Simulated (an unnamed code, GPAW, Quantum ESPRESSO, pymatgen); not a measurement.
# How much do settings move the PBEsol cell of BaGe2?, part 2 of 2

A determination of BaGe2 (Zeitschrift fuer Naturforschung, Teil B. Anorganische Chemie, Organische Chemie (33,1978-41,1986) 35 397 1980; from the Crystallography Open Database) has the symmetry I4_1/amd by its coordinates and, in the standard setting, a = 4.7690 Å, c = 14.7370 Å; the temperature isn't stated. Of 1 other database entry left by a screen for date, conditions and known doubts (one for each paper, copies merged, outliers from papers on other subjects dropped), 1 agrees within 0.3 % on the edges; its volume differs by -0.6 %. The calculations give a static lattice, without the thermal and zero-point expansion that the measured cell holds, so a cell somewhat smaller than measured can be the better one. Before PBEsol is judged against this, how far do numerical settings move its result?

Plane-wave DFT relaxations.

So far. Step 5 (PBEsol, cutoff 600 eV): PBEsol, cutoff 600 eV: volume error -3.0 %, against -3.0 % for PBEsol; the edges move by 0.00 % at most. Step 6 (PBEsol, k-mesh 13×13×13): PBEsol, k-mesh 13×13×13: volume error -3.0 %, against -3.0 % for PBEsol; the edges move by 0.02 % at most.

## (7) PBEsol (QE, GBRV), cutoff 160 eV

Level of this step: DFT, PBEsol, plane waves, GBRV 1.5 ultrasoft potentials, scalar-relativistic, no spin, cell and ions relaxed at zero pressure, no thermal or zero-point expansion (Quantum ESPRESSO).

The next run changes the settings shown in the input.

pw.in

```
&control
  calculation = 'vc-relax'
  pseudo_dir = './'
  outdir = './tmp'
  disk_io = 'none'
  tstress = .true.
  tprnfor = .true.
  forc_conv_thr = 3.89e-04
  etot_conv_thr = 1.0e-4
  nstep = 30
/
&system
  ibrav = 0
  nat = 6
  ntyp = 2
  ecutwfc = 11.8
  ecutrho = 70.8
  occupations = 'smearing'
  smearing = 'fd'
  degauss = 0.00367
/
&electrons
  conv_thr = 3.0e-08
  mixing_beta = 0.4
  electron_maxstep = 120
/
&ions
/
&cell
  press_conv_thr = 0.15
/
ATOMIC_SPECIES
  Ba 137.327 ba_pbesol_v1.uspp.F.UPF
  Ge 72.630 ge_pbesol_v1.4.uspp.F.UPF
CELL_PARAMETERS angstrom
  -2.38450000 2.38450000 7.36850000
  2.38450000 -2.38450000 7.36850000
  2.38450000 2.38450000 -7.36850000
ATOMIC_POSITIONS crystal
  Ba 0.00000000 0.00000000 0.00000000
  Ba 0.75000000 0.25000000 0.50000000
  Ge 0.41678000 0.41678000 0.00000000
  Ge 0.16678000 0.66678000 0.50000000
  Ge 0.33322000 0.83322000 0.50000000
  Ge 0.58322000 0.58322000 0.00000000
K_POINTS automatic
  10 10 10 0 0 0
```

The run is started by

```console
OMP_NUM_THREADS=1 mpirun -n 4 pw.x -nk 4 -in pw.in > pw.x.log
```

Output:

```text
Program PWSCF v.7.5 starts

     This program is part of the open-source Quantum ESPRESSO suite
     for quantum simulation of materials; please cite
         "P. Giannozzi et al., J. Phys.:Condens. Matter 21 395502 (2009);
         "P. Giannozzi et al., J. Phys.:Condens. Matter 29 465901 (2017);
         "P. Giannozzi et al., J. Chem. Phys. 152 154105 (2020);
          URL
     in publications or presentations arising from this work. More details at

     Parallel version (MPI & OpenMP), running on       4 processor cores
     Number of MPI processes:                 4
     Threads/MPI process:                     1

     MPI processes distributed on     1 nodes
     29639 MiB available memory on the printing compute node when the environment starts

     Current dimensions of program PWSCF are:
     Max number of different atomic species (ntypx) = 10
     Max number of k-points (npk) =  40000
     Max angular momentum in pseudopotentials (lmaxx) =  4
     Message from routine setup:
     using ibrav=0 with symmetry is DISCOURAGED, use correct ibrav instead

     K-points division:     npool     =       4
     Subspace diagonalization in iterative solution of the eigenvalue problem:
     a serial algorithm will be used

     G-vector sticks info
     --------------------
     sticks:   dense  smooth     PW     G-vecs:    dense   smooth      PW
     Sum        1001     659    271                11341     6175    1671

     Using Slab Decomposition

     bravais-lattice index     =            0
     lattice parameter (alat)  =      15.3134  a.u.
     unit-cell volume          =    1130.9160 (a.u.)^3
     number of atoms/cell      =            6
     number of atomic types    =            2
     number of electrons       =        76.00
     number of Kohn-Sham states=           46
     kinetic-energy cutoff     =      11.8000  Ry
     charge density cutoff     =      70.8000  Ry
     scf convergence threshold =      3.0E-08
     mixing beta               =       0.4000
     number of iterations used =            8  plain     mixing
     energy convergence thresh.=      1.0E-04
     force convergence thresh. =      3.9E-04
     press convergence thresh. =      1.5E-01
     Exchange-correlation= SLA  PW   PSX  PSC
                           (   1   4  10   8   0   0   0)
     nstep                     =           30

     celldm(1)=  15.313368  celldm(2)=   0.000000  celldm(3)=   0.000000
     celldm(4)=   0.000000  celldm(5)=   0.000000  celldm(6)=   0.000000

     crystal axes: (cart. coord. in units of alat)
               a(1) = (  -0.294256   0.294256   0.909300 )
               a(2) = (   0.294256  -0.294256   0.909300 )
               a(3) = (   0.294256   0.294256  -0.909300 )

     reciprocal axes: (cart. coord. in units 2 pi/alat)
[...]
iteration #  3     ecut=    11.80 Ry     beta= 0.40
     Davidson diagonalization with overlap
     ethr =  5.11E-12,  avg # of iterations =  1.8

[...]

     total energy              =    -988.94366143 Ry
     estimated scf accuracy    <          3.9E-10 Ry

     iteration #  4     ecut=    11.80 Ry     beta= 0.40
     Davidson diagonalization with overlap
     ethr =  5.08E-13,  avg # of iterations =  1.8

[...]

     End of self-consistent calculation
     [... eigenvalues left out ...]
     the Fermi energy is    26.1954 ev

!    total energy              =    -988.94366143 Ry
     estimated scf accuracy    <          1.8E-11 Ry
     smearing contrib. (-TS)   =      -0.00158316 Ry
     internal energy E=F+TS    =    -988.94207827 Ry

     The total energy is F=E-TS. E is the sum of the following terms:
     one-electron contribution =    -350.36500854 Ry
     hartree contribution      =     279.84105502 Ry
     xc contribution           =    -289.51673018 Ry
     ewald contribution        =    -628.90139459 Ry

     convergence has been achieved in   4 iterations

     negative rho (up, down):  1.184E-01 0.000E+00

     Forces acting on atoms (cartesian axes, Ry/au):

[...]
atom    5 type  2   force =     0.00000000   -0.00000000   -0.00037660
     atom    6 type  2   force =     0.00000000   -0.00000000   -0.00037660

     Total force =     0.000753     Total SCF correction =     0.000039

     Computing stress (Cartesian axis) and pressure

     negative rho (up, down):  1.184E-01 0.000E+00
          total   stress  (Ry/bohr**3)                   (kbar)     P=        1.89
[...]
-0.00000000   0.00001558   0.00000000           -0.00        2.29        0.00
  -0.00000000   0.00000000   0.00000730           -0.00        0.00        1.07

     Message from routine bfgs:
     history already reset at previous step: exiting
     Energy error            =      4.6E-07 Ry
     Gradient error          =      3.8E-04 Ry/Bohr
     Cell gradient error     =      2.3E+00 kbar

     bfgs failed after  11 scf cycles and   8 bfgs steps, convergence not achieved
     (criteria: energy <  1.0E-04 Ry, force <  3.9E-04 Ry/Bohr, cell <  1.5E-01 kbar)

     End of BFGS Geometry Optimization

     Final enthalpy           =    -988.9436614299 Ry

     File ./tmp/pwscf.bfgs deleted, as requested
Begin final coordinates
     new unit-cell volume =    457.97298 a.u.^3 (    67.86459 Ang^3 )
     density =     13.82891 g/cm^3

CELL_PARAMETERS (angstrom)
[...]
1.748036514  -1.748036514   5.552419454
   1.748036514   1.748036514  -5.552419454

ATOMIC_POSITIONS (crystal)
[...]
Ge               0.3368045886        0.8368045886        0.5000000000
Ge               0.5868045886        0.5868045886        0.0000000000
End final coordinates

     Message from routine punch:
     Nothing written, as per user request (disk_io='none')
     Message from routine punch:
     Nothing written, as per user request (disk_io='none')

     [... timings left out ...]
=------------------------------------------------------------------------------=
   JOB DONE.
=------------------------------------------------------------------------------=
```

No converged result was reached; the numbers in the log don't describe the system.

The fault put into the input: cutoff far too low for these potentials (ecut = 160).

An incomplete basis adds a spurious (Pulay) stress, which drives the cell away from its true size. The cure is the recommended cutoff or more.

## (8) All runs together

```csv
run,Δa (%),Δc (%),c/a,ΔV (%),largest atom shift from the start (Å),wall time
PBEsol,-1.06,-0.86,3.0967,-3.0,0.009,54 s
"PBEsol, k-mesh 5×5×5",-1.41,-0.35,3.1236,-3.1,0.000,8.6 s
"PBEsol, cutoff 300 eV",-0.94,-0.75,3.0961,-2.6,0.008,73 s
"PBEsol, cutoff 600 eV",-1.07,-0.86,3.0967,-3.0,0.009,77 s
"PBEsol, k-mesh 13×13×13",-1.06,-0.88,3.0958,-3.0,0.009,95 s
```

The measured c/a is 3.0902. Shifts are changes of fractional coordinates times the final cell. The unnamed code times are on 4 threads of Arm Neoverse V1, shared host.

## (9) Results

| Item | Value |
| --- | --- |
| measured volume | 27.931 Å³ an atom |
| PBEsol, base settings | 27.105 Å³ an atom (-3.0 %) |
| range over the runs of the table | -3.1 to -2.6 % |

In words: Among the runs of the table, settings move the PBEsol volume by 0.3 points at most (PBEsol, cutoff 300 eV) and single edges by 0.51 %, against a volume error of -3.0 % in the base run. A denser mesh and a higher cutoff move no edge by more than 0.03 %. Thermal and zero-point motion add to the measured volume, from a few tenths of a percent in stiff or open networks to a few percent in soft salts, soft metals and crystals of the lightest elements. A static lattice lacks it, so the fair target lies below the measured volume, by an amount that wasn't calculated. The other entries differ from the reference by up to 0.6 % in volume. The series held 17 more runs that this account leaves out, of which 5 used unsound settings on purpose and 3 others didn't finish. Their results may lie outside the ranges given here.

[Logs are printed without paths, hosts, clocks, repeated set-up lines and the standing remarks that a program may print on its own settings, such as how far it seeks lower states.]

[Hosts, paths, dates, database ids (printed as entryN), source tags and the programs' standing remarks are cut or masked in the printed files.]

[Quantum ESPRESSO's closing line is left out.]
